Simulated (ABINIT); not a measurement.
# RbBr (Pm-3m): G0W0 in ABINIT against the bands in the self-energy, part 2 of 2

How does the gap of RbBr (Pm-3m) converge in the bands in the self-energy?

ABINIT 10.8.3; LDA and many-body steps on it, plane waves. Known limits of the many-body steps: not at the basis limit; no spin-orbit coupling; coarse k mesh.

So far. Step 2 (Screening, 4×4×4 mesh, 122 bands, screening to 176.9 eV): Local fields lower ε∞ by 16 %. On a Γ-centred mesh this coarse the value itself is usually too large, while a short band sum pulls it down.

### 5. 36 bands

Level of this step: G0W0 on LDA, plane waves, norm-conserving pseudopotentials (ABINIT).

The self-energy is evaluated for the states that the input lists, and the levels follow from it, in one-shot runs by the linearised quasiparticle equation.

File run.abi:

```
acell 3*1.0 Angstrom
rprim 
  4.126077300000 0.000000000000 0.000000000000
  0.000000000000 4.126077300000 0.000000000000
  0.000000000000 0.000000000000 4.126077300000
ntypat 2
znucl 37 35
natom 2
typat 1 2
xred 
  0.000000000000 0.000000000000 0.000000000000
  0.500000000000 0.500000000000 0.500000000000
pp_dirpath "pseudos"
pseudos "Rb.upf, Br.upf"
ecut 18
ngkpt 4 4 4
nshiftk 1
shiftk 0 0 0
kptopt 1
chksymbreak 0
istwfk *1
occopt 1
irdwfk 1
optdriver 4
nband 36
gwcalctyp 0
ecutsigx 18
symsigma 1
nkptgw 2
kptgw 
  0.5000000000 0.5000000000 0.0000000000
  0.0000000000 0.0000000000 0.0000000000
bdgw 
  6 10
  6 11
ecuteps 6.5
irdscr 1
ppmodel 1
indata_prefix "in"
outdata_prefix "out"
tmpdata_prefix "tmp"
```

Launch:

```sh
> OMP_NUM_THREADS=1 mpirun -n 4 abinit run.abi > log
```

Output:

```text
.Version 10.8.3 of ABINIT. v10.8.2 released Aug 2026.

 Symmetries : space group Pm -3 m (#221); Bravais cP (primitive cubic)
[... echo of the input left out ...]
== DATASET  1 ==================================================================
-   mpi_nproc: 4, omp_nthreads: 1 (-1 if OMP is not activated)

--- !DatasetInfo
iteration_state: {dtset: 1, }
dimensions: {natom: 2, nkpt: 10, mband: 36, nsppol: 1, nspinor: 1, nspden: 1, mpw: 1750, }
cutoff_energies: {ecut:  18.0, pawecutdg:  -1.0, }
[...]
Band     E0 <VxcDFT>   SigX SigC(E0)      Z dSigC/dE  Sig(E)    E-E0       E
[...]
10   5.256  -7.801  -3.306  -2.747   0.858  -0.165  -6.301   1.500   6.756
       11   5.256  -7.801  -3.306  -2.747   0.858  -0.165  -6.301   1.500   6.756

== END DATASET(S) ==============================================================
================================================================================

 -outvars: echo values of variables after computation  --------
           etotal      0.0000000000E+00
            nband          36
             nkpt          10
          spgroup         221
 [... the other variables as echoed above ...]

 Calculation completed.
```

It took 10 s on 4 MPI ranks of Arm Neoverse V2, shared host; peak memory 0.76 GiB; 40 s of CPU time.

This step gave:

```yaml
g0w0_gap_on_the_points_computed: 6.039 eV
starting_gap_on_the_mesh: 3.673 eV
k_of_the_valence_top: 0.5, 0.5, 0
k_of_the_conduction_bottom: 0, 0, 0
least_direct_g0w0_gap_on_the_computed_points: 6.22 eV
```

The gap on the mesh goes from 3.67 eV to 6.04 eV, a correction of +2.37 eV.

### 6. 74 bands

run.abi, as its differences from that of step 5:

```diff
@@ -24,3 +24,3 @@
 optdriver 4
-nband 36
+nband 74
 gwcalctyp 0
```

Output:

```text
.Version 10.8.3 of ABINIT. v10.8.2 released Aug 2026.

 Symmetries : space group Pm -3 m (#221); Bravais cP (primitive cubic)
[... echo of the input left out ...]
== DATASET  1 ==================================================================
-   mpi_nproc: 4, omp_nthreads: 1 (-1 if OMP is not activated)

--- !DatasetInfo
iteration_state: {dtset: 1, }
dimensions: {natom: 2, nkpt: 10, mband: 74, nsppol: 1, nspinor: 1, nspden: 1, mpw: 1750, }
cutoff_energies: {ecut:  18.0, pawecutdg:  -1.0, }
[...]
Band     E0 <VxcDFT>   SigX SigC(E0)      Z dSigC/dE  Sig(E)    E-E0       E
[...]
10   5.256  -7.801  -3.306  -3.003   0.855  -0.169  -6.525   1.275   6.532
       11   5.256  -7.801  -3.306  -3.003   0.855  -0.169  -6.525   1.275   6.532

== END DATASET(S) ==============================================================
================================================================================

 -outvars: echo values of variables after computation  --------
           etotal      0.0000000000E+00
            nband          74
             nkpt          10
          spgroup         221
 [... the other variables as echoed above ...]

 Calculation completed.
```

Elapsed: 19 s, on 4 MPI ranks; peak memory 0.85 GiB; 74 s of CPU time.

This step gave:

```
G0W0 gap on the points computed              : 6.212 eV
starting gap on the mesh                     : 3.673 eV
k of the valence top                         : 0.5, 0.5, 0
k of the conduction bottom                   : 0, 0, 0
least direct G0W0 gap on the computed points : 6.384 eV
```

Against the run before, the gap moves by +0.173 eV.

### 7. 122 bands

run.abi, as its differences from that of step 6:

```diff
@@ -24,3 +24,3 @@
 optdriver 4
-nband 74
+nband 122
 gwcalctyp 0
```

Output:

```text
.Version 10.8.3 of ABINIT. v10.8.2 released Aug 2026.

 Symmetries : space group Pm -3 m (#221); Bravais cP (primitive cubic)
[... echo of the input left out ...]
== DATASET  1 ==================================================================
-   mpi_nproc: 4, omp_nthreads: 1 (-1 if OMP is not activated)

--- !DatasetInfo
iteration_state: {dtset: 1, }
dimensions: {natom: 2, nkpt: 10, mband: 122, nsppol: 1, nspinor: 1, nspden: 1, mpw: 1750, }
cutoff_energies: {ecut:  18.0, pawecutdg:  -1.0, }
[...]
Band     E0 <VxcDFT>   SigX SigC(E0)      Z dSigC/dE  Sig(E)    E-E0       E
[...]
10   5.256  -7.801  -3.306  -3.087   0.854  -0.170  -6.598   1.203   6.459
       11   5.256  -7.801  -3.306  -3.087   0.854  -0.170  -6.598   1.203   6.459

== END DATASET(S) ==============================================================
================================================================================

 -outvars: echo values of variables after computation  --------
           etotal      0.0000000000E+00
            nband         122
             nkpt          10
          spgroup         221
 [... the other variables as echoed above ...]

 Calculation completed.
```

Elapsed: 29 s, on 4 MPI ranks; peak memory 0.96 GiB.

This step gave:

* G0W0 gap on the points computed: 6.28 eV
* starting gap on the mesh: 3.673 eV
* k of the valence top: 0.5, 0.5, 0
* k of the conduction bottom: 0, 0, 0
* least direct G0W0 gap on the computed points: 6.449 eV

Against the run before, the gap moves by +0.068 eV.

### 8. The runs together

Times are wall times on 4 MPI ranks of Arm Neoverse V2, shared host, good to a factor of about two. A run's time includes the screening step that it read.

```csv
run,mesh,bands,screening cutoff (eV),DFT gap (eV),gap on the mesh (eV),direct (eV),ε∞ used,time
16 bands,4×4×4,16,176.9,3.673,5.824,6.013,2.87,40 s
18 bands,4×4×4,18,176.9,3.673,5.808,6.010,2.87,41 s
36 bands,4×4×4,36,176.9,3.673,6.039,6.220,2.87,45 s
74 bands,4×4×4,74,176.9,3.673,6.212,6.384,2.87,53 s
122 bands,4×4×4,122,176.9,3.673,6.280,6.449,2.87,64 s
```

### 9. Outcome

```yaml
16_bands: 5.824 eV
18_bands: 5.808 eV
36_bands: 6.039 eV
74_bands: 6.212 eV
122_bands: 6.280 eV
known_limits: not at the basis limit; no spin-orbit coupling; coarse k mesh
```

**Reading.** The setting moved: bands in the self-energy. From 16 bands to 122 bands the gap moves by +0.46 eV. The last step still moves it by +0.068 eV. Bands and screening cutoff are coupled, so a series along one setting does not show full convergence. Bands and cutoff are finite, so the gap is not at the basis limit. The miss can reach some tenths of an eV and take either sign; the mesh is an error of its own. In the G0W0 runs levels were corrected at 2 k points alone, so a gap called «on the mesh» is the least over those, and an edge elsewhere would be missed. The 4×4×4 mesh is coarse for this cell, which bears on the long-range parts of exchange and screening. The many-body steps are scalar-relativistic: spin-orbit coupling is not in them.

[Paths, hosts, dates, memory and timing lines, banners, echoed tables and standing remarks are left out of the program output.]

[Logs are printed without paths, hosts, clocks, repeated set-up lines and the standing remarks that a program may print on its own settings, such as how far it seeks lower states.]

[Runs of the session that timed out or met a known fault of the program may be left out.]

[Hosts, paths, dates, database ids (printed as entryN), source tags and the programs' standing remarks are cut or masked in the printed files.]

[G0W0 gaps are taken among the corrected bands and points alone; a level outside them can change the order at an edge.]

[Where the unnamed code stands beside ABINIT at settings called matched, ABINIT's density can come from a denser mesh and the files from another edition; pairs whose starting gaps differed by over 0.03 eV were left out, so agreement reads better than it is.]
